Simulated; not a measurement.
# Se_F (−1) in a 54-atom cell of LiF (Fm-3m), part 2 of 2

One charge state (−1) of a substitutional impurity in LiF (Fm-3m), run in a cell of 54 host atoms with 1 F taken out and 1 Se put in.

Plane-wave PAW DFT, PBEsol; relaxation and single points of a defect supercell at fixed charge in a uniform background.

So far: Starting point; Geometry, PBEsol.

## (3) Single point on the relaxed structure

Level of this step: plane-wave PAW DFT, PBEsol; single point of a charged defect supercell on the structure relaxed with PBEsol; PAW set soft_1.

The relaxed structure is kept and the sampling changed to a 2×2×2 shifted mesh. This run also reports how far each state near the gap is spread.

The sampling is now a 2×2×2 shifted mesh.

qm1.point/input.yaml reads:

```yaml
crystal:
  checkpoint: "../qm1.relax.run"
  host: checkpoint
total_charge: -1
basis:
  ecutwfc: 420
  xc_grid: 2
hamiltonian:
  xc: pbesol
  pseudopotentials: { kind: paw, paw: { folder: soft_1 }, xc_functional: pbe }
kpoints:
  mp_grid: { grid: [2, 2, 2], shift: [0.5, 0.5, 0.5] }
scf:
  occupations: { method: fermi_dirac, width: 0.01 }
  max_iter: 100
output:
  forces: true
  eigenvalues: true
  charged_corrections:
    epsilon: 2.09
    static_epsilon: 9.46
    defect_position: [0.5, 0.5, 0.5]
  eigenstates: { localisation: true }
  populations: true
  band_densities: [{ bands: [v1, v1] }, { bands: [c1, c1] }]
  write_density: true
  write_potential: true
  volumetric_format: npy
checkpoint:
  read: "../qm1.relax.run"
  write: "../qm1.point.run"
  compress: false
  write_wavefunctions: false
  write_every: 100000
```

Started as:

```
$ dft run input.yaml --threads 4 --pin off --max-ram 7536MiB --backend cpu --events-out ev --progress --plain --runs-dir out
```

Numbers of over 12 decimals in the logs are rounded to 6 here.

Output:

```text
[...]
crystal.checkpoint: the structure is that of <dir>, a `relax` run, at its step 7: its result, under pbesol at a charge of -1 e; 54 atoms read, 0 with a starting moment; crystal.structure_sha256 for this input is
[...]
Crystal: 54 atoms, lattice volume = 434.138 Å³
Basis set: ecut = 420 eV, 8441 PW (Γ), exchange–correlation on 120×120×120 points (8 copies of the dense FFT grid, shifted against one another)
Bands: 194, of which v1, the nominal top of the filled ones, is band 140 counted from 1 (139 counted from 0)
Symmetry: 1 space group operations
[...]
k-points: 4 of 8 (time reversal used)
[...]
Stability of the state it starts from, as read at its close in the unpolarized treatment: not read negative (Ritz values of 1 − χ₀K, real part plus size of imaginary part, from 1.2 to 1.4, by its mixing steps under no symmetry)
[...]
iter 1 solved again at ethr=1.46e-6 eV; its pass at ethr=3.10e-3 eV (dr2=4.10e-3 eV) is discarded
[...]
SCF iter   6: F=-31789.620326 eV  HF=-31789.620326 eV  |F-HF|=7.39e-10  |Δ(HF+E_count)|=   1.87e-7  Δρ=2.39e-6  dr2=1.62e-8  ethr=3.57e-11  ⟨swp⟩=15.2  Hψ=5792  notcnv=0
SCF 1 converged in 6 iterations: F = -31789.620326 eV  dr2 = 1.62e-8
[...]
SCF converged after 6 iterations
Free energy (F): -31789.620326 eV
[...]
Internal energy: -31789.620326 eV  (E = F + TS)
E sigma→0 (E₀):  -31789.620326 eV
Fermi energy:    8.227715 eV
[...]
--- Forces (eV/Å), atoms counted from 1 ---
  atom   1  Li     0.00026320     0.00020556     0.00023083
  atom   2  F      0.00050798     0.00030942     0.00044535
  [... 9 atoms left out ...]
  atom  12  F     -0.00719239     0.00003695     0.00915843
  [... 11 atoms left out ...]
  atom  24  F     -0.00016249    -0.00873108     0.00788185
  [... 3 atoms left out ...]
  atom  28  Se     0.00127942     0.00097246     0.00035108
  atom  29  Li    -0.00406173    -0.00207864    -0.01027541
  atom  30  F     -0.01002352    -0.01001049    -0.00159041
  [... 2 atoms left out ...]
  atom  33  Li    -0.00381979    -0.00987431    -0.00253121
  [... 1 atom left out ...]
  atom  35  Li     0.00969012     0.00152903     0.00185268
  [... 9 atoms left out ...]
  atom  45  Li    -0.00958640    -0.00275444    -0.00153574
  [... 1 atom left out ...]
  atom  47  Li     0.00111900     0.00989492     0.00230827
  [... 3 atoms left out ...]
  atom  51  Li     0.00171423     0.00124799     0.00948138
  [... 3 atoms left out ...]
  max |Σ_I F_I| component: 1.17e-5 eV/Å
--- Charged-cell corrections in eV (Makov–Payne, q = -1.000 e, ε = 2.090 of the electrons, 9.460 with the ions) ---
[...]
E_corr1          = +1.314032  (monopole, q²α_M/2εL)
  F Makov-Payne    = n/a  (the rows are of the electrons' constant alone; dft place-levels tells what screens the charge)
[...]
--- Band table (eV) ---
[...]
[... further k-points left out ...]
--- Löwdin populations: 54 sites ---
  site symbol       q [e]
     0     Li      2.2226
     1      F      7.7219
  [... 9 atoms left out ...]
    11      F      7.7262
  [... 11 atoms left out ...]
    23      F      7.7262
  [... 3 atoms left out ...]
    27     Se     17.2445
    28     Li      2.2590
    29      F      7.7261
  [... 2 atoms left out ...]
    32     Li      2.2590
  [... 1 atom left out ...]
    34     Li      2.2589
  [... 9 atoms left out ...]
    44     Li      2.2590
  [... 1 atom left out ...]
    46     Li      2.2589
  [... 3 atoms left out ...]
    50     Li      2.2590
  [... 3 atoms left out ...]
  spilling = 0.006001 (of n_electrons = 280.000000)
--- Band densities, each state counted as filled ---
  window                                       electrons  max residual (eV)  cut levels
  bands: [v1, v1]                               2.000000            5.5e-10           1
  bands: [c1, c1]                               2.000000             5.4e-5           0
```

Wall time 27 s (4 threads of Arm Neoverse V1, shared host); peak memory 1.8 GiB; 1.7 min of CPU time.

In the SCF lines HF is the Harris–Foulkes energy and dr2 the Hartree energy of the density residual, in eV; the loop may stop once dr2 is under the threshold and the program's other checks hold. Hψ counts applications of the Hamiltonian.

Under PBEsol at a 2×2×2 shifted mesh the largest force component on this structure is 0.01 eV/Å.

From eigenstates.tsv, first k-point; energies on the run's zero. The participation number counts the atoms that a state is spread over, of 54; bands count from 0.

```
spin  band  energy (eV)  occupation  participation  largest share on  share
both   134        1.363        2.00           10.7               F44   0.12
both   135        1.368        2.00            9.4               F22   0.17
both   136        1.369        2.00            9.3               F10   0.20
both   137        5.589        2.00            3.1              Se28   0.55
both   138        5.676        2.00            3.2              Se28   0.55
both   139        5.676        2.00            3.2              Se28   0.55
both   140       10.772        0.00           49.9               F18   0.03
both   141       11.790        0.00           52.7                F6   0.02
both   142       11.836        0.00           46.9              Li47   0.03
both   143       12.070        0.00           39.7              Li45   0.04
both   144       12.070        0.00           39.7              Li29   0.05
```

Under PBEsol at the first k-point of a 2×2×2 shifted mesh, the highest filled state is spread over 3 of 54 atoms, and the lowest empty one, 5.10 eV above it, is spread over 50 of 54 atoms.

Valence electrons by atom (Löwdin), nearest atoms first, with the excess over far atoms of the same element, which can also hold differences between inequivalent host sites (the log counts sites from 0):

```
atom  distance from the centre (Å)  electrons  excess
Se28                          0.01     17.244       -
Li35                          2.20      2.259   0.036
Li47                          2.20      2.259   0.036
Li29                          2.20      2.259   0.036
Li33                          2.21      2.259   0.036
Li51                          2.21      2.259   0.036
Li45                          2.21      2.259   0.036
 F12                          2.96      7.726   0.005
```

Smooth density of the highest filled band in the ac plane at fractional y = 0.500, through the centre, with atoms of F and Se within 0.45 Å of it.

Values in Å⁻³, 13 rows by 16 columns, each cell a mean:
```
 0.00  0.01  0.00  0.00  0.00  0.00  0.00  0.00  0.00  0.00  0.00  0.00  0.00  0.00  0.00  0.00
 0.00  0.02  0.05  0.02  0.00  0.00  0.00  0.01  0.02  0.00  0.00  0.00  0.00  0.00  0.00  0.00
 0.00  0.00  0.03  0.06  0.00  0.00  0.00  0.01  0.02  0.00  0.00  0.00  0.00  0.00  0.00  0.00
 0.00  0.00  0.00  0.00  0.01  0.03  0.03  0.02  0.00  0.00  0.00  0.00  0.00  0.00  0.00  0.00
 0.00  0.00  0.00  0.00  0.02  0.08  0.14  0.10  0.03  0.01  0.00  0.00  0.00  0.00  0.00  0.00
 0.00  0.00  0.01  0.00  0.02  0.08  0.20  0.15  0.06  0.02  0.01  0.00  0.00  0.00  0.00  0.00
 0.00  0.01  0.02  0.02  0.00  0.02  0.07  0.02 -0.04  0.11  0.06  0.01  0.00  0.03  0.01  0.00
 0.00  0.00  0.00  0.00  0.00  0.00  0.01  0.04  0.12  0.23  0.14  0.04  0.01  0.00  0.00  0.00
 0.00  0.00  0.00  0.00  0.00  0.00  0.00  0.01  0.04  0.10  0.08  0.03  0.01  0.00  0.00  0.00
 0.00  0.00  0.00  0.00  0.00  0.00  0.00  0.00  0.00  0.01  0.02  0.01  0.00  0.01  0.00  0.00
 0.00  0.00  0.00  0.00  0.00  0.00  0.00  0.01  0.02  0.00  0.00  0.00  0.02  0.09  0.01  0.00
 0.00  0.00  0.00  0.00  0.00  0.00  0.00  0.01  0.01  0.00  0.00  0.00  0.00  0.01  0.04  0.01
 0.00  0.00  0.00  0.00  0.00  0.00  0.00  0.00  0.00  0.00  0.00  0.00  0.00  0.00  0.00  0.00
```
Columns run along a (8.5 Å), rows up along c (8.5 Å). Atoms in or near the plane, at fractional coordinates: F at (0.17, 0.16), F at (0.15, 0.50), F at (0.15, 0.85), F at (0.50, 0.15), Se at (0.50, 0.50), F at (0.50, 0.85), F at (0.85, 0.15), F at (0.85, 0.50), F at (0.83, 0.83).

Smooth density of the lowest empty band in the ac plane at fractional y = 0.500, through the centre, with atoms of F and Se within 0.45 Å of it.

Ten steps, logarithmic in the rise over the least value, from '_' (-0.23 × 1e-2 Å⁻³) to '@' (4.58 × 1e-2 Å⁻³), each cell a mean:
```
========++******++==========++++++++++++++++++==
====++++==++****++====++======++++========++++++
++==##%%**==++++++==++%%##++==++++==++%%##++++++
++==**%%%%++==++++====##%%##==++++==++@@@@##==++
**++==**##++====++====++##**==++++++==##@@%%==++
****++======--================++++**++==++++==++
******++====--================++++****++======++
++++++++++====----------========++++++++++++++++
++++++++++========================++++++++++++++
====================++++======================++
====**##++==========++================**##++====
====**%%%%++--==--==++--__============**%%##====
====++##%%++============--==++==--====++##%%++==
========++==============++++++============++====
++++++==========================--==============
++++++++++++++++++======--======--====++++++++++
++++==++++****++++==============--======++++****
++========++****++======--========----====++****
++==++####==++**++====++==============++++==++**
++==**@@@@##==++++==++%%##++==++++====##%%**==++
++++==##@@%%==++++====##%%##==++++++==**%%%%++==
++++++==****====++++==++****==++++**++==**##++==
==++++++======++++++==========++++****++========
====++++++++++++++++==========++++******++++====
```
Columns run along a (8.5 Å), rows up along c (8.5 Å). Atoms in or near the plane, at fractional coordinates: F at (0.17, 0.16), F at (0.15, 0.50), F at (0.15, 0.85), F at (0.50, 0.15), Se at (0.50, 0.50), F at (0.50, 0.85), F at (0.85, 0.15), F at (0.85, 0.50), F at (0.83, 0.83).

Electrostatic potential energy in the ac plane at fractional y = 0.500, through the centre, with atoms of F and Se within 0.45 Å of it. With pseudopotentials it is smooth inside the atoms' cores, unlike the true potential.

Ten even steps from '0' (-39 eV) to '9' (9 eV), each cell a mean:
```
999999999999999999999999
985579999964699999768999
972027999940159999413799
983004999960017999500389
997313899994116999820169
999867999999768999985479
999999999999999999999999
999999999999999999999999
999999999888999999999999
997799999766689999878999
972149999679868999611599
982005999779986999710169
996103899868996899940049
999635999986776799995359
999999999998767899999999
999999999999999999999999
999999999999999999999999
997789999999999999989999
994127999953599999734799
995002899940049999710279
998301699961017999830049
999844799996227999973249
999999999999879999998789
999999999999999999999999
```
Columns run along a (8.5 Å; values clipped at the 3rd and 97th percentile), rows up along c (8.5 Å). Atoms in or near the plane, at fractional coordinates: F at (0.17, 0.16), F at (0.15, 0.50), F at (0.15, 0.85), F at (0.50, 0.15), Se at (0.50, 0.50), F at (0.50, 0.85), F at (0.85, 0.15), F at (0.85, 0.50), F at (0.83, 0.83).

From the caveats of place-levels on the PBEsol run of this state at a 2×2×2 shifted mesh, each cut to its opening words:

- charge −1: its alignment with the host at atomic sites is doubtful: the cell is too small to show whether the defect's potential has decayed: take a larger one

## (4) What came out

| Item | Value |
| --- | --- |
| charge | −1 |
| total moment | none, the run has no spin polarisation |
| energy gained in the first finished relaxation of this state as set up | 2.68 eV, from the randomly displaced start |
| largest displacement from the ideal sites | 0.21 Å |
| neighbours of Se28 | Li 2.21, Li 2.21, Li 2.21, Li 2.21, Li 2.21, Li 2.21 Å |
| correction by place-levels, image charge and alignment (PBEsol) | -0.17 eV |
| move of Se28 off its site | 0.00 Å |
| highest filled state at the first k-point | spread over 3 of 54 atoms |
| lowest empty state at the first k-point | 5.10 eV above it, spread over 50 of 54 atoms |

What this shows: At charge −1 the cell relaxes by 2.68 eV from its start (a figure that depends in part on that start) in its first finished relaxation; after the last one (PBEsol) atoms stand up to 0.21 Å from the ideal sites; at the first k-point the highest filled state is spread over 3 of 54 atoms and the lowest empty one lies 5.10 eV above it. place-levels (PBEsol) holds charge −1 at 0 μB, and puts (0/−1) at 4.13 eV above the valence top, with a gap of 9.06 eV. The energy fell by 2.675 eV from the randomly displaced start; against the sites as typed, Li45 ends farthest off, by 0.21 Å, once the mean shift is taken out. Against a neutral run at the same places, place-levels reads the difference in charge as narrow (0.90 Å where it is widest against the cell, wide from 1.20 Å); the carrier so read can be that of either run. Limits: the images are only 8.5 Å apart; PBEsol makes the gap too small and tends to spread out bound carriers.

[Logs are printed without paths, hosts, clocks, repeated set-up lines and the standing remarks that a program may print on its own settings, such as how far it seeks lower states.]

[Hosts, paths, dates, database ids (printed as entryN), source tags and the programs' standing remarks are cut or masked in the printed files.]

[A defect's name tells the site on which it was built; relaxed atoms can leave that site.]

[For some hosts the program warned that the k-mesh of the response run may be too coarse for force constants and the static dielectric constant; such warnings are not shown here.]
